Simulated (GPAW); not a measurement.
Records of electronic-structure calculations.

**SiC (Moissanite 3C): optical spectrum from first principles**

The structure is cubic, space group F-43m (No. 216). Conventional cell: a = 4.358 Å, b = 4.358 Å, c = 4.358 Å, α = 90.00°, β = 90.00°, γ = 90.00°. Nearest to Si lie 4 C at 1.89 Å. C has 4 Si at 1.89 Å nearest. Farther neighbours are not listed.

```
Si C
1.0
     0.00000    2.17900    2.17900
     2.17900    0.00000    2.17900
     2.17900    2.17900    0.00000
Si C
1 1
Direct
  0.00000 0.00000 0.00000
  0.75000 0.75000 0.75000
```

```
method                                                                                           : DFT, PBE, plane-wave PAW (GPAW data sets), scalar-relativistic, RPA, optical limit (and 2 further levels or steps)
program                                                                                          : GPAW 26.7.0
settings of one run                                                                              : response mesh 14×14×14, line width 0.2 eV, local field cutoff 60 eV, cutoff 500 eV, RPA kernel
cost                                                                                             : 3 runs, 24 s in all on 1 thread of Arm Neoverse V1, shared host (the runs of this entry)
notes                                                                                            : Excitons and phonon-assisted transitions are missing; PBE gaps are as a rule too small, which pulls the onset down and ε∞ up. Distinct maxima of Im ε, read by a parabola through the highest points, lie at 6.82 eV (20) and 8.32 eV (13).
electronic dielectric constant ε∞, mean over x, y and z (by symmetry where fewer were run) (RPA) : 6.72
main peak of Im epsilon, first axis                                                              : 6.82 eV
```

At this level (PBE, RPA) SiC has ε∞ = 6.72 and n = 2.61 at 1550 nm, and Im ε peaks at 6.8 eV. On the mesh the gap is 1.35 eV and the least direct gap 4.54 eV, so on this mesh the band edges lie at different points.

[Machine, clock and banner lines and Python warnings are left out of the logs.]

[Logs are printed without paths, hosts, clocks, repeated set-up lines and the standing remarks that a program may print on its own settings, such as how far it seeks lower states.]

[Hosts, paths, dates, database ids (printed as entryN), source tags and the programs' standing remarks are cut or masked in the printed files.]
